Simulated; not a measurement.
# Charge state −2 of N_F in LiF (Fm-3m)

Aim: the structure, spin and electronic states of N_F in LiF (Fm-3m) with charge −2. The model is a cell of 54 host atoms with 1 F taken out and 1 N put in.

Method: plane-wave PAW DFT, PBEsol; relaxation and single points of a defect supercell at fixed charge in a uniform background.

### 1. The structure

The cell holds 54 atoms: 27 Li, 26 F and 1 N. Its edges and angles: a = 8.499 Å, b = 8.499 Å, c = 8.499 Å, α = 60.0°, β = 60.0°, γ = 60.0°. It derives from LiF (space group Fm-3m). Nearest the centre at fractional (0.500, 0.500, 0.500): N28 at 0.00 Å, Li29 at 2.00 Å, Li35 at 2.00 Å, Li51 at 2.00 Å, Li47 at 2.00 Å, Li45 at 2.00 Å, Li33 at 2.00 Å, F12 at 2.83 Å. The cell carries charge −2.

Screening for the image-charge correction: ε∞ = 2.09, ε0 = 9.46, from a response run on this crystal (DFPT, PBEsol) at that run's own cell.

The cell's shortest repeat is 8.5 Å.

### 2. Relaxation, PBEsol

Random displacements of about 0.05 Å break the site symmetry at the start, so that the relaxation can reach a distorted minimum if there is one. Forces are taken at one point at (¼, ¼, ¼). The cell holds 2 electrons more than the neutral one, with a uniform background that keeps it neutral on the whole.

Contents of qm2.relax/input.yaml:

```yaml
crystal:
  lattice:
    - [0.0, 6.00988155, 6.00988155]
    - [6.00988155, 0.0, 6.00988155]
    - [6.00988155, 6.00988155, 0.0]
  atoms:
    - { symbol: Li, position: [0.0, 0.0, 0.0] }
    - { symbol: F, position: [0.16666667, 0.16666667, 0.16666667] }
    - { symbol: Li, position: [0.0, 0.0, 0.33333333] }
    - { symbol: F, position: [0.16666667, 0.16666667, 0.5] }
    - { symbol: Li, position: [0.0, 0.0, 0.66666667] }
    - { symbol: F, position: [0.16666667, 0.16666667, 0.83333333] }
    - { symbol: Li, position: [0.0, 0.33333333, 0.0] }
    - { symbol: F, position: [0.16666667, 0.5, 0.16666667] }
    - { symbol: Li, position: [0.0, 0.33333333, 0.33333333] }
    - { symbol: F, position: [0.16666667, 0.5, 0.5] }
    - { symbol: Li, position: [0.0, 0.33333333, 0.66666667] }
    - { symbol: F, position: [0.16666667, 0.5, 0.83333333] }
    - { symbol: Li, position: [0.0, 0.66666667, 0.0] }
    - { symbol: F, position: [0.16666667, 0.83333333, 0.16666667] }
    - { symbol: Li, position: [0.0, 0.66666667, 0.33333333] }
    - { symbol: F, position: [0.16666667, 0.83333333, 0.5] }
    - { symbol: Li, position: [0.0, 0.66666667, 0.66666667] }
    - { symbol: F, position: [0.16666667, 0.83333333, 0.83333333] }
    - { symbol: Li, position: [0.33333333, 0.0, 0.0] }
    - { symbol: F, position: [0.5, 0.16666667, 0.16666667] }
    - { symbol: Li, position: [0.33333333, 0.0, 0.33333333] }
    - { symbol: F, position: [0.5, 0.16666667, 0.5] }
    - { symbol: Li, position: [0.33333333, 0.0, 0.66666667] }
    - { symbol: F, position: [0.5, 0.16666667, 0.83333333] }
    - { symbol: Li, position: [0.33333333, 0.33333333, 0.0] }
    - { symbol: F, position: [0.5, 0.5, 0.16666667] }
    - { symbol: Li, position: [0.33333333, 0.33333333, 0.33333333] }
    - { symbol: "N", position: [0.5, 0.5, 0.5] }
    - { symbol: Li, position: [0.33333333, 0.33333333, 0.66666667] }
    - { symbol: F, position: [0.5, 0.5, 0.83333333] }
    - { symbol: Li, position: [0.33333333, 0.66666667, 0.0] }
    - { symbol: F, position: [0.5, 0.83333333, 0.16666667] }
    - { symbol: Li, position: [0.33333333, 0.66666667, 0.33333333] }
    - { symbol: F, position: [0.5, 0.83333333, 0.5] }
    - { symbol: Li, position: [0.33333333, 0.66666667, 0.66666667] }
    - { symbol: F, position: [0.5, 0.83333333, 0.83333333] }
    - { symbol: Li, position: [0.66666667, 0.0, 0.0] }
    - { symbol: F, position: [0.83333333, 0.16666667, 0.16666667] }
    - { symbol: Li, position: [0.66666667, 0.0, 0.33333333] }
    - { symbol: F, position: [0.83333333, 0.16666667, 0.5] }
    - { symbol: Li, position: [0.66666667, 0.0, 0.66666667] }
    - { symbol: F, position: [0.83333333, 0.16666667, 0.83333333] }
    - { symbol: Li, position: [0.66666667, 0.33333333, 0.0] }
    - { symbol: F, position: [0.83333333, 0.5, 0.16666667] }
    - { symbol: Li, position: [0.66666667, 0.33333333, 0.33333333] }
    - { symbol: F, position: [0.83333333, 0.5, 0.5] }
    - { symbol: Li, position: [0.66666667, 0.33333333, 0.66666667] }
    - { symbol: F, position: [0.83333333, 0.5, 0.83333333] }
    - { symbol: Li, position: [0.66666667, 0.66666667, 0.0] }
    - { symbol: F, position: [0.83333333, 0.83333333, 0.16666667] }
    - { symbol: Li, position: [0.66666667, 0.66666667, 0.33333333] }
    - { symbol: F, position: [0.83333333, 0.83333333, 0.5] }
    - { symbol: Li, position: [0.66666667, 0.66666667, 0.66666667] }
    - { symbol: F, position: [0.83333333, 0.83333333, 0.83333333] }
  host:
    repeats: [3, 3, 3]
    atoms:
      - { symbol: Li, position: [0.0, 0.0, 0.0] }
      - { symbol: F, position: [0.5, 0.5, 0.5] }
total_charge: -2
basis:
  ecutwfc: 420
  xc_grid: 2
hamiltonian:
  xc: pbesol
  pseudopotentials: { kind: paw, paw: { folder: soft_1 }, xc_functional: pbe }
kpoints:
  mp_grid: { grid: [1, 1, 1], shift: [0.25, 0.25, 0.25] }
scf:
  occupations: { method: fixed }
  max_iter: 60
output:
  forces: true
  charged_corrections:
    epsilon: 2.09
    static_epsilon: 9.46
    defect_position: [0.5, 0.5, 0.5]
relax:
  f_tol: 0.02
  max_steps: 80
  random_displacement: { amplitude: 0.05, seed: 1661 }
checkpoint:
  write: "../qm2.relax.run"
  compress: false
  write_wavefunctions: true
  write_every: 100000
```

The run is started by

```
> dft run input.yaml --threads 4 --pin off --max-ram 7536MiB --backend cpu --events-out ev --progress --plain --runs-dir out
```

Numbers of over 12 decimals in the logs are rounded to 6 here.

What it wrote:

```text
[... repeated set-up lines and file paths are left out, and long positions are rounded to six places ...]
Engine: dft, aarch64-unknown-linux-gnu
Pseudopotentials: kind: paw
Pseudopotential: Li, paw, valence charge 3, recommended cutoff 420 eV (normal), soft_1/Li.paw
Pseudopotential: F, paw, valence charge 7, recommended cutoff 420 eV (normal), soft_1/F.paw
Pseudopotential: N, paw, valence charge 5, recommended cutoff 420 eV (normal), soft_1/N.paw
Functional definition: PBEsol
  exchange = pbesol_x
  correlation = pbesol_c
Crystal: 54 atoms, lattice volume = 434.138 Å³
Basis set: ecut = 420 eV, 8441 PW (Γ), exchange–correlation on 120×120×120 points (8 copies of the dense FFT grid, shifted against one another)
Bands: 189, of which v1, the nominal top of the filled ones, is band 135 counted from 1 (134 counted from 0)
Symmetry: 1 space group operations
k-points: 1
Non-local potential: Li, projectors of the file, l = 0: 3, l = 1: 2, l = 2: 1
Non-local potential: F, projectors of the file, l = 0: 2, l = 1: 2, l = 2: 1
Non-local potential: N, projectors of the file, l = 0: 2, l = 1: 2, l = 2: 1
PAW form: soft (Blöchl's): semilocal exchange-correlation on the pseudo side does not see the compensation charge
PAW frozen core: F, regenerated for the run's functional, and the local potential with it (the file was generated under x = pbe(κ = 0.804, μ = 0.219515), c = pbe(β = 0.066725))
PAW frozen core: N, regenerated for the run's functional, and the local potential with it (the file was generated under x = pbe(κ = 0.804, μ = 0.219515), c = pbe(β = 0.066725))
PAW one-centre angular grid: Li, 110 points (default); XC on 64 Gauss nodes
PAW one-centre angular grid: F, 110 points (default); XC on 64 Gauss nodes
PAW one-centre angular grid: N, 110 points (default); XC on 64 Gauss nodes
Initial density: superposition of atomic densities (chi_scale 0.1, normalization cell, long waves kept (reshape's long-wave potential 0.29 eV rms))
Initial wavefunctions: pseudopotential atomic-orbital guess
Functional: x = pbesol(κ = 0.804, μ = 0.123457), c = pbesol(β = 0.046)
SCF iter   1: F=—  HF=-26751.689277 eV  |F-HF|=—  |Δ(HF+E_count)|=         —  Δρ=1.05e-1  dr2=6.32e1  ethr=3.10e-3  ⟨swp⟩=4.0  Hψ=602  notcnv=0  defer=45
preconditioner: auto → Resta (q_TF=auto, 2.521 Å⁻¹)  ε∞=2.8  [insulator: Δε(μ)=7.840 eV  Ē_g=19.264 eV  n_scr=112 (ndim 8)  ℏωp=26.2 eV  f_vac=0.000  ε∞_Penn≈2.8]
SCF iter   2: F=—  HF=-26736.064191 eV  |F-HF|=—  |Δ(HF+E_count)|=    1.56e1  Δρ=4.44e-2  dr2=8.75e0  ethr=3.10e-3  ⟨swp⟩=3.0  Hψ=313  notcnv=0  defer=51
SCF iter   3: F=—  HF=-26734.631473 eV  |F-HF|=—  |Δ(HF+E_count)|=    1.43e0  Δρ=2.13e-2  dr2=2.89e0  ethr=3.10e-3  ⟨swp⟩=2.0  Hψ=202  notcnv=0  defer=52
SCF iter   4: F=—  HF=-26733.824602 eV  |F-HF|=—  |Δ(HF+E_count)|=   8.07e-1  Δρ=5.82e-3  dr2=9.94e-2  ethr=1.07e-3  ⟨swp⟩=2.0  Hψ=314  notcnv=0  defer=50
SCF iter   5: F=—  HF=-26733.812269 eV  |F-HF|=—  |Δ(HF+E_count)|=   1.23e-2  Δρ=2.02e-3  dr2=1.17e-2  ethr=3.68e-5  ⟨swp⟩=2.0  Hψ=289  notcnv=0  defer=52
SCF iter   6: F=—  HF=-26733.813674 eV  |F-HF|=—  |Δ(HF+E_count)|=   1.41e-3  Δρ=1.19e-3  dr2=3.80e-3  ethr=4.35e-6  ⟨swp⟩=2.0  Hψ=307  notcnv=0  defer=52
SCF iter   7: F=—  HF=-26733.813081 eV  |F-HF|=—  |Δ(HF+E_count)|=   5.93e-4  Δρ=1.73e-4  dr2=1.62e-4  ethr=1.41e-6  ⟨swp⟩=2.0  Hψ=253  notcnv=0  defer=52
SCF iter   8: F=—  HF=-26733.813132 eV  |F-HF|=—  |Δ(HF+E_count)|=   5.15e-5  Δρ=1.84e-4  dr2=2.67e-4  ethr=6.01e-8  ⟨swp⟩=3.0  Hψ=229  notcnv=0  defer=52
SCF iter   9: F=-26733.813084 eV  HF=-26733.813085 eV  |F-HF|=7.91e-7  |Δ(HF+E_count)|=   4.74e-5  Δρ=1.91e-5  dr2=1.93e-6  ethr=3.70e-9  ⟨swp⟩=2.0  Hψ=548  notcnv=0
SCF 1 converged in 9 iterations: F = -26733.813084 eV  dr2 = 1.93e-6
  greatest PAW one-centre occupation: 1.000 electrons in one spin orbital (limit 2), on the Li atom at site 32 (counted from 0), in its partial waves of l = 0
relax step   1: F+E_penalty+E_count = -26733.81308391 eV  Δ(F+E_penalty+E_count) = +0.000e0 eV  max|allowed force component| = 2.141e0 eV/Å  Δτ_max = 0.0000 Å  (9 SCF iters, dr2 threshold 1.00e-5 eV, accepted)
[... the SCF cycles and remarks between the steps are left out from here to the last step ...]
relax step   2: F+E_penalty+E_count = -26736.05209508 eV  Δ(F+E_penalty+E_count) = -2.239e0 eV  max|allowed force component| = 1.235e0 eV/Å  Δτ_max = 0.1083 Å  (6 SCF iters, dr2 threshold 1.00e-4 eV, accepted)
relax step   3: F+E_penalty+E_count = -26736.88398007 eV  Δ(F+E_penalty+E_count) = -8.319e-1 eV  max|allowed force component| = 1.655e-1 eV/Å  Δτ_max = 0.1072 Å  (6 SCF iters, dr2 threshold 9.53e-5 eV, accepted)
relax step   4: F+E_penalty+E_count = -26736.90674399 eV  Δ(F+E_penalty+E_count) = -2.276e-2 eV  max|allowed force component| = 1.041e-2 eV/Å  Δτ_max = 0.0379 Å  (6 SCF iters, dr2 threshold 1.71e-6 eV, accepted)
iter 1 solved again at ethr=7.54e-11 eV; its pass at ethr=3.10e-3 eV (dr2=2.04e-7 eV) is discarded
SCF iter   1: F=—  HF=-26736.906874 eV  |F-HF|=—  |Δ(HF+E_count)|=         —  Δρ=8.54e-6  dr2=2.03e-7  ethr=7.54e-11  ⟨swp⟩=1.0  Hψ=455  notcnv=0  defer=46
SCF iter   2: F=—  HF=-26736.906744 eV  |F-HF|=—  |Δ(HF+E_count)|=   1.30e-4  Δρ=4.98e-6  dr2=7.29e-8  ethr=3.70e-11  ⟨swp⟩=1.0  Hψ=471  notcnv=0
SCF iter   3: F=-26736.906744 eV  HF=-26736.906744 eV  |F-HF|=1.43e-8  |Δ(HF+E_count)|=   7.93e-8  Δρ=2.99e-6  dr2=2.95e-8  ethr=2.70e-11  ⟨swp⟩=2.0  Hψ=451  notcnv=0
SCF 5 converged in 3 iterations: F = -26736.906744 eV  dr2 = 2.95e-8
relax step   5: F+E_penalty+E_count = -26736.90674403 eV  Δ(F+E_penalty+E_count) = -4.023e-8 eV  max|allowed force component| = 1.048e-2 eV/Å  Δτ_max = 0.0000 Å  (3 SCF iters, accepted)
NSCF: frozen V_eff on 1 k-points
the band table was solved once a step of the walk had ended and its energy, with any forces and stress, was formed, with the checks that follow a solve (909 applications of the Hamiltonian). They found nothing against the state; [...]
SCF converged after 3 iterations
Free energy (F): -26736.906744 eV
Harris-Foulkes:  -26736.906744 eV  (|F-HF|=1.43e-8)
Internal energy: -26736.906744 eV  (E = F + TS)
E sigma→0 (E₀):  -26736.906744 eV
Fermi energy:    6.870343 eV
--- Per-component energies (eV) ---
  E_band       = -3097.030400
  E_kinetic    = 5786.166846
  E_local      = -17215.819468  (includes V_loc(G=0)·N_el)
  E_nonlocal   = 1795.486103
  E_hartree    = 5948.827515
  E_xc         = -2318.375472
  E_vxc        = -2994.429588  (∫ρ·V_xc dr)
  E_paw        = -5893.985494  (= ΣΔE_a)
  E_vpaw       = -2366.109335  (= ΣTr[D̂ρ^β])
  E_aug_tail   = 0.026332  (compensation charges beyond the density's cutoff)
  E_ewald      = -14840.364713
  E_core_change = 1.131608  (= ΣΔE_core)
  E_smearing   = -0.000000  (= −TS)
  E_closure    = 0.000000  (closes the sum)
  E_deformation_potential = -31.654423  (in the stress; not in F)
  Σ components = -26736.906744   (vs F -26736.906744, Δ=0.00e0)
--- Forces (eV/Å), atoms counted from 1 ---
  atom   1  Li     0.00024067     0.00078015    -0.00062976
  atom   2  F      0.00064434     0.00057058     0.00281518
  [... 7 atoms left out ...]
  atom  10  F      0.00127791     0.00066677     0.00143267
  [... 13 atoms left out ...]
  atom  24  F      0.00075847     0.00035564     0.00403817
  [... 3 atoms left out ...]
  atom  28  N      0.00092801     0.00023042     0.00137651
  atom  29  Li     0.00127485     0.00174040    -0.01048159
  [... 2 atoms left out ...]
  atom  32  F      0.00089211     0.00086445    -0.00211487
  atom  33  Li     0.00531366    -0.00711776     0.00178830
  [... 1 atom left out ...]
  atom  35  Li     0.00955003    -0.00589030    -0.00687050
  [... 9 atoms left out ...]
  atom  45  Li    -0.00950855     0.00611223     0.00543732
  [... 1 atom left out ...]
  atom  47  Li    -0.00491274     0.00718823    -0.00773032
  [... 3 atoms left out ...]
  atom  51  Li    -0.00458983    -0.00209716     0.00849412
  [... 3 atoms left out ...]
  max |Σ_I F_I| component: 4.06e-5 eV/Å
--- Charged-cell corrections in eV (Makov–Payne, q = -2.000 e, ε = 9.460) ---
  F (periodic)     = -26736.906744  (uncorrected; the corrections below are reported, never added to it)
  E_corr1          = +1.161237  (monopole, q²α_M/2εL)
  F Makov-Payne    = -26735.745507  (F + E_corr1; no measured alignment; for a localised charge, not one spread in a band: unchecked)
  no potential alignment in this run, which stands beside a crystal: run the host's input off dft write-host-input, and read the two finished runs by dft place-levels (neither reads a slab, a wire or a sheet, whose cell leaves a vacuum)
--- Band table (eV) ---
  k-point 0: bands = ["-39.5420", "-39.5128", "-39.5064", "-39.4940", [... 181 left out ...] "18.3145", "18.4085", "18.8758", "18.8935"]
--- Relaxed structure (5 steps of the walk, 5 accepted, 0 SCFs on fresh bases) ---
  F+E_penalty+E_count = -26736.90674403 eV   max|allowed force component| = 1.048e-2 eV/Å
  atoms:
    - { symbol: Li, position: [0.000220, -4.837957628414865e-5, 0.000290] }
    - { symbol: F, position: [0.166710, 0.166447, 0.166891] }
    [... 7 atoms left out ...]
    - { symbol: F, position: [0.153259, 0.500013, 0.500334] }
    [... 13 atoms left out ...]
    - { symbol: F, position: [0.500065, 0.153090, 0.847222] }
    [... 3 atoms left out ...]
    - { symbol: N, position: [0.500329, 0.500050, 0.500177] }
    - { symbol: Li, position: [0.347947, 0.347838, 0.653250] }
    [... 2 atoms left out ...]
    - { symbol: F, position: [0.500301, 0.846918, 0.153262] }
    - { symbol: Li, position: [0.347988, 0.652764, 0.347833] }
    [... 1 atom left out ...]
    - { symbol: Li, position: [0.347998, 0.652449, 0.652435] }
    [... 9 atoms left out ...]
    - { symbol: Li, position: [0.652744, 0.347706, 0.347896] }
    [... 1 atom left out ...]
    - { symbol: Li, position: [0.652912, 0.347622, 0.652292] }
    [... 3 atoms left out ...]
    - { symbol: Li, position: [0.652645, 0.652416, 0.347319] }
    [... 3 atoms left out ...]
```

The job ended after 23 s (4 threads of Arm Neoverse V1, shared host; peak memory 0.8 GiB).

Relaxation path:

| step | energy less that of the first step (eV) | largest force component (eV/Å) |
| --- | --- | --- |
| 1 | 0.0000 | 2.1407 |
| 2 | -2.2390 | 1.2348 |
| 3 | -3.0709 | 0.1655 |
| 4 | -3.0937 | 0.0104 |
| 5 | -3.0937 | 0.0105 |

The atoms that moved most (Å, from the sites as typed, ahead of the random displacement, the mean shift of all atoms taken out):

| atom | dx | dy | dz | length |
| --- | --- | --- | --- | --- |
| Li29 | 0.005 | 0.004 | 0.173 | 0.173 |
| Li35 | -0.173 | -0.001 | 0.001 | 0.173 |
| Li45 | 0.172 | 0.001 | 0.001 | 0.172 |
| Li47 | -0.002 | -0.172 | 0.002 | 0.172 |
| Li33 | 0.002 | 0.172 | 0.003 | 0.172 |
| Li51 | -0.003 | -0.003 | -0.172 | 0.172 |
| F22 | -0.082 | 0.000 | -0.082 | 0.116 |
| F44 | -0.082 | 0.000 | 0.082 | 0.116 |

The largest force component ends at 0.0105 eV/Å, within the tolerance of 0.02 eV/Å. The energy fell by 3.09 eV, counted from the randomly displaced start.

Neighbours of N28 at the end:

| atom | distance (Å) |
| --- | --- |
| Li29 | 1.831 |
| Li45 | 1.831 |
| Li35 | 1.831 |
| Li51 | 1.831 |
| Li33 | 1.831 |
| Li47 | 1.831 |
| F32 | 2.948 |
| F34 | 2.949 |
| F44 | 2.949 |
| F40 | 2.949 |
| F46 | 2.949 |
| F26 | 2.949 |
| F16 | 2.949 |
| F30 | 2.949 |
| F12 | 2.949 |
| F24 | 2.949 |

(Part 1 of 2 ends here.)

[Logs are printed without paths, hosts, clocks, repeated set-up lines and the standing remarks that a program may print on its own settings, such as how far it seeks lower states.]

[Hosts, paths, dates, database ids (printed as entryN), source tags and the programs' standing remarks are cut or masked in the printed files.]

[A defect's name tells the site on which it was built; relaxed atoms can leave that site.]

[For some hosts the program warned that the k-mesh of the response run may be too coarse for force constants and the static dielectric constant; such warnings are not shown here.]
